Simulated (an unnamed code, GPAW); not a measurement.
# The g tensor of Ba2Cu(PO4)2, calculated

What g values does Ba2Cu(PO4)2 have, along which axes, and how far do they hang on the level of theory? The results are then compared with published measurements.

Main program and level: unnamed code; DFT, PBEsol+U, plane-wave PAW, PAW set soft_1, collinear spin, scalar-relativistic.

## (1) Starting point

The structure is monoclinic, space group C2/m (No. 12). The conventional cell has a = 12.235 Å, b = 5.143 Å, c = 6.916 Å, α = 90.00°, β = 105.70°, γ = 90.00°. Ba has 9 O at 2.64 to 3.01 Å nearest. Nearest to Cu lie 4 O at 1.94 Å. P has 4 O at 1.51 to 1.56 Å nearest. Nearest to O lie 1 P at 1.54 Å and 3 Ba at 2.78 to 3.01 Å. Nearest to O lie 1 P at 1.51 Å and 2 Ba at 2.64 to 2.74 Å. Nearest to O lie 1 P at 1.56 Å and 1 Cu at 1.94 Å and 2 Ba at 2.88 to 2.93 Å. Farther neighbours and most contacts between anions are not listed.

As a file:

```cif
data_structure
_symmetry_space_group_name_H-M 'P 1'
_symmetry_Int_Tables_number 1
_cell_length_a 6.6360
_cell_length_b 6.6360
_cell_length_c 6.9160
_cell_angle_alpha 104.447
_cell_angle_beta 104.447
_cell_angle_gamma 45.603
_cell_volume 209.48
loop_
_atom_site_label
_atom_site_type_symbol
_atom_site_fract_x
_atom_site_fract_y
_atom_site_fract_z
_atom_site_occupancy
Ba1 Ba 0.17359 0.17359 0.21515 1
Ba2 Ba 0.82641 0.82641 0.78485 1
Cu3 Cu 0.50000 0.50000 0.50000 1
P4 P 0.13273 0.13273 0.70139 1
P5 P 0.86727 0.86727 0.29861 1
O6 O 0.25428 0.25428 0.84054 1
O7 O 0.95314 0.95314 0.17706 1
O8 O 0.04686 0.04686 0.82294 1
O9 O 0.74572 0.74572 0.15946 1
O10 O 0.36484 0.87756 0.56314 1
O11 O 0.12244 0.63516 0.43686 1
O12 O 0.63516 0.12244 0.43686 1
O13 O 0.87756 0.36484 0.56314 1
```

The structure is a relaxed one from the Materials Project, so its cell can be off by a few per cent.

The primitive cell that is run holds one Cu ion, whose images are parallel to it.

## (2) Ground state and spin-orbit pass

One collinear run gives the spin density; a second pass then couples the two spin channels by spin-orbit coupling for several directions of the moment, which gives orbital moments and direction energies. U = 5 eV on Cu (orthogonalised atomic projectors) is meant to offset the tendency of semilocal functionals to spread the spin.

input.yaml

```yaml
crystal:
  lattice:
    - [6.1174097331, -2.57168958, 0.0]
    - [6.1174097331, 2.57168958, 0.0]
    - [-1.8716624189, 0.0, 6.6578749769]
  atoms:
    - { symbol: Ba, position: [0.17358797, 0.17358797, 0.21515299] }
    - { symbol: Ba, position: [0.82641203, 0.82641203, 0.78484701] }
    - { symbol: Cu, position: [0.5, 0.5, 0.5], spin: 1.0 }
    - { symbol: P, position: [0.13273214, 0.13273214, 0.701389] }
    - { symbol: P, position: [0.86726786, 0.86726786, 0.298611] }
    - { symbol: O, position: [0.2542845, 0.2542845, 0.84053763] }
    - { symbol: O, position: [0.95314137, 0.95314137, 0.1770632] }
    - { symbol: O, position: [0.04685863, 0.04685863, 0.8229368] }
    - { symbol: O, position: [0.7457155, 0.7457155, 0.15946237] }
    - { symbol: O, position: [0.36483697, 0.8775571, 0.56313542] }
    - { symbol: O, position: [0.1224429, 0.63516303, 0.43686458] }
    - { symbol: O, position: [0.63516303, 0.1224429, 0.43686458] }
    - { symbol: O, position: [0.8775571, 0.36483697, 0.56313542] }
magnetization:
  spin_polarized: true
kpoints:
  mp_grid: { grid: [3, 3, 3] }
scf:
  lower_state_search: "off"
  occupations: { method: fermi_dirac, width: 0.01 }
hamiltonian:
  xc: pbesol
  hubbard:
    sites: [{ species: Cu, l: d, u_eff: 5 }]
    projectors: ortho-atomic
  pseudopotentials: { kind: paw, paw: { folder: soft_1 }, xc_functional: pbe }
output:
  forces: true
  eigenstates:
    nscf_kmesh: { grid: [3, 3, 3] }
    top_band: c81
    magnetocrystalline_anisotropy:
      directions: [[1, 0, 0], [0, 1, 0], [0, 0, 1], [1, 1, 0], [1, 0, 1], [0, 1, 1]]
# [... lines on directions and stored grids left out ...]
```

Run with:

```
$ dft run input.yaml --threads 4 --pin off --max-ram 9216MiB --backend cpu --events-out ev --progress --plain --runs-dir out
```

Numbers of over 12 decimals in the logs are rounded to 6 here.

Output:

```text
Engine: dft, x86_64-unknown-linux-gnu
Pseudopotentials: kind: paw
Pseudopotential: Ba, paw, valence charge 10, recommended cutoff 420 eV (normal), soft_1/Ba.paw
Pseudopotential: Cu, paw, valence charge 19, recommended cutoff 420 eV (normal), soft_1/Cu.paw
Pseudopotential: P, paw, valence charge 5, recommended cutoff 420 eV (normal), soft_1/P.paw
Pseudopotential: O, paw, valence charge 6, recommended cutoff 420 eV (normal), soft_1/O.paw
Functional definition: PBEsol
  exchange = pbesol_x
  correlation = pbesol_c
Crystal: 13 atoms, lattice volume = 209.484 Å³
Basis set: ecut = 420 eV, 4103 PW (Γ), exchange–correlation on 90×90×96 points (8 copies of the dense FFT grid, shifted against one another)
Bands: 62, of which v1, the nominal top of the filled ones, is band 49 counted from 1 (48 counted from 0)
Symmetry: 4 space group operations
Space group: C2/m (ITA 12), of the structure as read, at distance tolerance 5.9e-5 Å
Magnetic group: BNS 12.58 (UNI 65), of the structure as read, at distance tolerance 5.9e-5 Å
k-points: 10 of 27
Non-local potential: Ba, projectors of the file, l = 0: 3, l = 1: 2, l = 2: 2, l = 3: 2
Non-local potential: Cu, projectors of the file, l = 0: 3, l = 1: 2, l = 2: 3, l = 3: 1
Non-local potential: P, projectors of the file, l = 0: 2, l = 1: 2, l = 2: 1
Non-local potential: O, projectors of the file, l = 0: 2, l = 1: 2, l = 2: 1
PAW form: soft (Blöchl's): semilocal exchange-correlation on the pseudo side does not see the compensation charge
PAW frozen core: Ba, regenerated for the run's functional, and the local potential with it (the file was generated under x = pbe(κ = 0.804, μ = 0.219515), c = pbe(β = 0.066725))
PAW frozen core: Cu, regenerated for the run's functional, and the local potential with it (the file was generated under x = pbe(κ = 0.804, μ = 0.219515), c = pbe(β = 0.066725))
PAW frozen core: P, regenerated for the run's functional, and the local potential with it (the file was generated under x = pbe(κ = 0.804, μ = 0.219515), c = pbe(β = 0.066725))
PAW frozen core: O, regenerated for the run's functional, and the local potential with it (the file was generated under x = pbe(κ = 0.804, μ = 0.219515), c = pbe(β = 0.066725))
PAW one-centre angular grid: Ba, 194 points (default); XC on 64 Gauss nodes
PAW one-centre angular grid: Cu, 590 points (default); XC on 64 Gauss nodes
PAW one-centre angular grid: P, 110 points (default); XC on 64 Gauss nodes
PAW one-centre angular grid: O, 110 points (default); XC on 64 Gauss nodes
Initial density: superposition of atomic densities (chi_scale 0.1, normalization cell, long waves kept (reshape's long-wave potential 0.05 eV rms))
Starting moments: Σ|m| = 1 μB on 1 of 13 sites
Initial wavefunctions: pseudopotential atomic-orbital guess
Functional: x = pbesol(κ = 0.804, μ = 0.123457), c = pbesol(β = 0.046)
SCF iter   1: F=—  HF=-24296.014115 eV  |F-HF|=—  |Δ(HF+E_count)|=         —  Δρ=5.10e-2 (↑3.05e-2 ↓5.10e-2)  dr2=1.35e1  dr2_m=1.30e0  M=0.526 μB ∫|m|=0.564 μB  β_m=0.30  ethr=3.10e-3  ⟨swp⟩=12.5  Hψ=8053  notcnv=0  defer=35
preconditioner: auto → Kerker (q_TF=auto, 2.400 Å⁻¹)  [metal: Δε(μ)=0.017 eV  Ē_g=13.172 eV  σ=0.010 eV  W_gap=0.38  n_scr=40 (ndim 8)  ℏωp=23.7 eV  f_vac=0.062  D(μ)=7.84/eV (n_scr^D=60)]
spin=Collinear: Kerker preconditioning applied to the charge; magnetization (m = ρ↑ − ρ↓) channel mixes plain (no charge-response kernel on spin).
SCF iter   2: F=—  HF=-24294.616414 eV  |F-HF|=—  |Δ(HF+E_count)|=    1.40e0  Δρ=2.58e-2 (↑2.39e-2 ↓2.58e-2)  dr2=7.91e0  dr2_m=1.89e-1  M=0.998 μB ∫|m|=1.048 μB  β_m=0.30  ethr=3.10e-3  ⟨swp⟩=3.0  Hψ=2131  notcnv=0  defer=141
preconditioner: auto → Resta (q_TF=auto, 2.400 Å⁻¹)  ε∞=4.2  [insulator: Δε(μ)=0.097 eV  Ē_g=13.250 eV  σ=0.010 eV  W_gap=0.98  n_scr=40 (ndim 8)  ℏωp=23.7 eV  f_vac=0.068  D(μ)=0.22/eV (n_scr^D=0)  ε∞_Penn≈4.2]
spin=Collinear: Resta preconditioning applied to the charge; magnetization (m = ρ↑ − ρ↓) channel mixes plain (no charge-response kernel on spin).
SCF iter   3: F=—  HF=-24293.059157 eV  |F-HF|=—  |Δ(HF+E_count)|=    1.56e0  Δρ=1.62e-2 (↑1.20e-2 ↓1.62e-2)  dr2=2.58e0  dr2_m=1.11e-1  M=1.000 μB ∫|m|=1.050 μB  β_m=0.30  ethr=3.10e-3  ⟨swp⟩=4.8  Hψ=2370  notcnv=0  defer=134
SCF iter   4: F=—  HF=-24292.363094 eV  |F-HF|=—  |Δ(HF+E_count)|=   6.96e-1  Δρ=8.03e-3 (↑8.03e-3 ↓7.16e-3)  dr2=4.52e-1  dr2_m=4.00e-2  M=1.000 μB ∫|m|=1.063 μB  β_m=0.30  ethr=2.66e-3  ⟨swp⟩=5.2  Hψ=2424  notcnv=0  defer=137
SCF iter   5: F=—  HF=-24292.385417 eV  |F-HF|=—  |Δ(HF+E_count)|=   2.23e-2  Δρ=5.56e-3 (↑5.55e-3 ↓5.56e-3)  dr2=1.68e-1  dr2_m=2.35e-2  M=1.000 μB ∫|m|=1.071 μB  β_m=1.00  ethr=4.66e-4  ⟨swp⟩=5.7  Hψ=2658  notcnv=0  defer=138
SCF iter   6: F=—  HF=-24292.421555 eV  |F-HF|=—  |Δ(HF+E_count)|=   3.61e-2  Δρ=1.88e-3 (↑1.59e-3 ↓1.88e-3)  dr2=2.96e-2  dr2_m=7.44e-4  M=1.000 μB ∫|m|=1.087 μB  β_m=0.30  ethr=1.73e-4  ⟨swp⟩=4.4  Hψ=1954  notcnv=0  defer=138
SCF iter   7: F=—  HF=-24292.460561 eV  |F-HF|=—  |Δ(HF+E_count)|=   3.90e-2  Δρ=1.72e-3 (↑1.20e-3 ↓1.72e-3)  dr2=1.19e-2  dr2_m=2.96e-4  M=1.000 μB ∫|m|=1.088 μB  β_m=1.00  ethr=3.05e-5  ⟨swp⟩=5.2  Hψ=2562  notcnv=0  defer=138
SCF iter   8: F=—  HF=-24292.479548 eV  |F-HF|=—  |Δ(HF+E_count)|=   1.90e-2  Δρ=1.35e-3 (↑4.62e-4 ↓1.35e-3)  dr2=3.00e-3  dr2_m=1.24e-3  M=1.000 μB ∫|m|=1.093 μB  β_m=1.00  ethr=1.23e-5  ⟨swp⟩=4.4  Hψ=1891  notcnv=0  defer=138
SCF iter   9: F=—  HF=-24292.490431 eV  |F-HF|=—  |Δ(HF+E_count)|=   1.09e-2  Δρ=5.93e-4 (↑2.70e-4 ↓5.93e-4)  dr2=9.49e-4  dr2_m=8.70e-5  M=1.000 μB ∫|m|=1.092 μB  β_m=1.00  ethr=3.09e-6  ⟨swp⟩=5.0  Hψ=2519  notcnv=0  defer=138
SCF iter  10: F=—  HF=-24292.497493 eV  |F-HF|=—  |Δ(HF+E_count)|=   7.06e-3  Δρ=1.26e-3 (↑3.80e-4 ↓1.26e-3)  dr2=3.97e-3  dr2_m=3.94e-4  M=1.000 μB ∫|m|=1.093 μB  β_m=1.00  ethr=9.79e-7  ⟨swp⟩=3.1  Hψ=1703  notcnv=0  defer=138
[...]
SCF iter  13: F=—  HF=-24292.505226 eV  |F-HF|=—  |Δ(HF+E_count)|=   1.32e-3  Δρ=2.76e-4 (↑1.60e-4 ↓2.76e-4)  dr2=4.10e-4  dr2_m=7.73e-6  M=1.000 μB ∫|m|=1.091 μB  β_m=1.00  ethr=9.79e-7  ⟨swp⟩=3.2  Hψ=1868  notcnv=0  defer=138
SCF iter  14: F=—  HF=-24292.506122 eV  |F-HF|=—  |Δ(HF+E_count)|=   8.96e-4  Δρ=1.69e-4 (↑1.13e-4 ↓1.69e-4)  dr2=7.87e-5  dr2_m=2.49e-6  M=1.000 μB ∫|m|=1.091 μB  β_m=0.30  ethr=4.23e-7  ⟨swp⟩=2.9  Hψ=2132  notcnv=0  defer=138
Mixer restart at iter 14: flushing history
spin-set hold released at iteration 14 (site moments contracting): the magnetisation degrees of freedom join the quasi-Newton model from the next iteration; the mixer history was flushed
SCF iter  15: F=—  HF=-24292.506670 eV  |F-HF|=—  |Δ(HF+E_count)|=   5.48e-4  Δρ=2.11e-4 (↑5.57e-5 ↓2.11e-4)  dr2=8.18e-5  dr2_m=2.81e-5  M=1.000 μB ∫|m|=1.091 μB  β_m=0.65  ethr=8.12e-8  ⟨swp⟩=2.2  Hψ=2121  notcnv=0  defer=138
SCF iter  16: F=—  HF=-24292.507344 eV  |F-HF|=—  |Δ(HF+E_count)|=   6.74e-4  Δρ=2.69e-4 (↑1.34e-4 ↓2.69e-4)  dr2=9.13e-5  dr2_m=6.85e-5  M=1.000 μB ∫|m|=1.091 μB  β_m=0.82  ethr=8.12e-8  ⟨swp⟩=2.0  Hψ=2095  notcnv=0  defer=138
SCF iter  17: F=—  HF=-24292.507716 eV  |F-HF|=—  |Δ(HF+E_count)|=   3.72e-4  Δρ=4.86e-4 (↑1.31e-4 ↓4.86e-4)  dr2=5.57e-4  dr2_m=6.54e-5  M=1.000 μB ∫|m|=1.091 μB  β_m=0.77  ethr=8.12e-8  ⟨swp⟩=2.3  Hψ=2174  notcnv=0  defer=138
SCF iter  18: F=—  HF=-24292.507589 eV  |F-HF|=—  |Δ(HF+E_count)|=   1.27e-4  Δρ=3.34e-5 (↑2.68e-5 ↓3.34e-5)  dr2=4.83e-6  dr2_m=4.87e-8  M=1.000 μB ∫|m|=1.090 μB  β_m=0.77  ethr=8.12e-8  ⟨swp⟩=3.0  Hψ=2275  notcnv=0  defer=138
SCF iter  19: F=—  HF=-24292.507589 eV  |F-HF|=—  |Δ(HF+E_count)|=   2.19e-7  Δρ=1.62e-5 (↑1.33e-5 ↓1.62e-5)  dr2=1.12e-6  dr2_m=5.60e-8  M=1.000 μB ∫|m|=1.090 μB  β_m=0.88  ethr=4.98e-9  ⟨swp⟩=2.8  Hψ=2147  notcnv=0  defer=138
SCF iter  20: F=—  HF=-24292.507590 eV  |F-HF|=—  |Δ(HF+E_count)|=   2.73e-7  Δρ=5.32e-6 (↑4.48e-6 ↓5.32e-6)  dr2=1.57e-7  dr2_m=1.26e-9  M=1.000 μB ∫|m|=1.090 μB  β_m=0.89  ethr=1.16e-9  ⟨swp⟩=2.7  Hψ=2031  notcnv=0  defer=138
SCF iter  21: F=-24292.507590 eV  HF=-24292.507590 eV  |F-HF|=2.88e-8  |Δ(HF+E_count)|=   2.19e-8  Δρ=3.43e-6 (↑2.84e-6 ↓3.43e-6)  dr2=5.91e-8  dr2_m=1.39e-9  M=1.000 μB ∫|m|=1.090 μB  ethr=1.03e-10  ⟨swp⟩=29.9  Hψ=12766  notcnv=0
SCF 1 converged in 21 iterations: F = -24292.507590 eV  dr2 = 5.91e-8
  greatest PAW one-centre occupation: 1.000 electrons in one spin orbital (limit 2), on the Cu atom at site 2 (counted from 0), in its partial waves of l = 0
NSCF: frozen V_eff on 10 k-points
Magnetocrystalline anisotropy: 0 of 10 k-points coupled
Magnetocrystalline anisotropy: 10 of 10 k-points coupled
SCF converged after 21 iterations
Magnetization: 1.0000 μB (49.0000 up, 48.0000 down)
Absolute magnetization: 1.0768 μB (∫|ρ↑−ρ↓|, with the PAW one-centre terms)
Spin contamination: 0.0009 ħ² per cell (⟨S²⟩ above its minimum at these occupations)
Per-site moments (μB) at R_I (Å): [(0.000233768, 1.088196), (0.000233768, 1.088196), (0.641450, 0.801734), (0.00152124, 0.624026), (0.00152124, 0.624026), (0.016250, 0.634117), (0.000928932, 0.624026), (0.000928932, 0.624026), (0.016250, 0.634117), (0.061406, 0.643216), (0.061406, 0.643216), (0.061406, 0.643216), (0.061406, 0.643216)]
Free energy (F): -24292.507590 eV
Harris-Foulkes:  -24292.507590 eV  (|F-HF|=2.88e-8)
Internal energy: -24292.507590 eV  (E = F + TS)
E sigma→0 (E₀):  -24292.507590 eV
Fermi energy:    5.873776 eV
[...]
--- Forces (eV/Å), atoms counted from 1 ---
  atom   1  Ba    -0.01677579     0.00000000    -0.02449303
  atom   2  Ba     0.01677579     0.00000000     0.02449303
  atom   3  Cu     0.00000000     0.00000000     0.00000000
  atom   4  P     -0.10020597     0.00000000    -0.04877734
  atom   5  P      0.10020597     0.00000000     0.04877734
  atom   6  O      0.47880315     0.00000000     0.31170069
  atom   7  O      0.65167374     0.00000000    -0.46698048
  atom   8  O     -0.65167374     0.00000000     0.46698048
  atom   9  O     -0.47880315     0.00000000    -0.31170069
  atom  10  O      0.19964485    -0.41162976    -0.30911463
  atom  11  O     -0.19964485    -0.41162976     0.30911463
  atom  12  O     -0.19964485     0.41162976     0.30911463
  atom  13  O      0.19964485     0.41162976    -0.30911463
  max |Σ_I F_I| component: 1.67e-16 eV/Å
--- Band table (eV; the first three rows and the last of 20) ---
[...]
Occupation matrices written to <dir>
```

Elapsed: 53 s, on 4 threads of AMD EPYC 7B13 (Zen 3), shared host; peak memory 1.1 GiB; 3.4 min of CPU time.

The cell carries 1.00 μB, S = 1/2 on each ion. Cu (atom 3) has 4 O at 1.94 Å round it and 0.64 μB in its sphere.

The spin-orbit pass, by direction of the magnetisation (its table summed over the atoms):

```csv
direction,energy (meV),orbital moment (μB),on atom 3 (μB)
[1 0 0],0.0000,0.0454,0.0474
[0 1 0],-0.0618,0.0322,0.0353
[0 0 1],0.3177,0.1046,0.1119
[1 1 0],-0.0309,0.0388,0.0413
[1 0 1],0.0069,0.0479,0.0498
[0 1 1],0.1277,0.0684,0.0736
```

With g(n) = 2.0023 + L(n)/S, L and S summed over the cell's ions (S = 1/2), fitted to a symmetric tensor and averaged over the point group, the principal values are:

```csv
g,axis x,axis y,axis z
2.0668,0.00,1.00,0.00
2.0721,0.93,0.00,0.36
2.2324,-0.36,0.00,0.93
```

For S = 1/2 there is no zero-field splitting, so the direction energies aren't used.

The cell carries a net spin moment of 1.00 μB and an absolute one of 1.08 μB.

[end of part 1 of 2]

[Logs are printed without paths, hosts, clocks, repeated set-up lines and the standing remarks that a program may print on its own settings, such as how far it seeks lower states.]

[Hosts, paths, dates, database ids (printed as entryN), source tags and the programs' standing remarks are cut or masked in the printed files.]
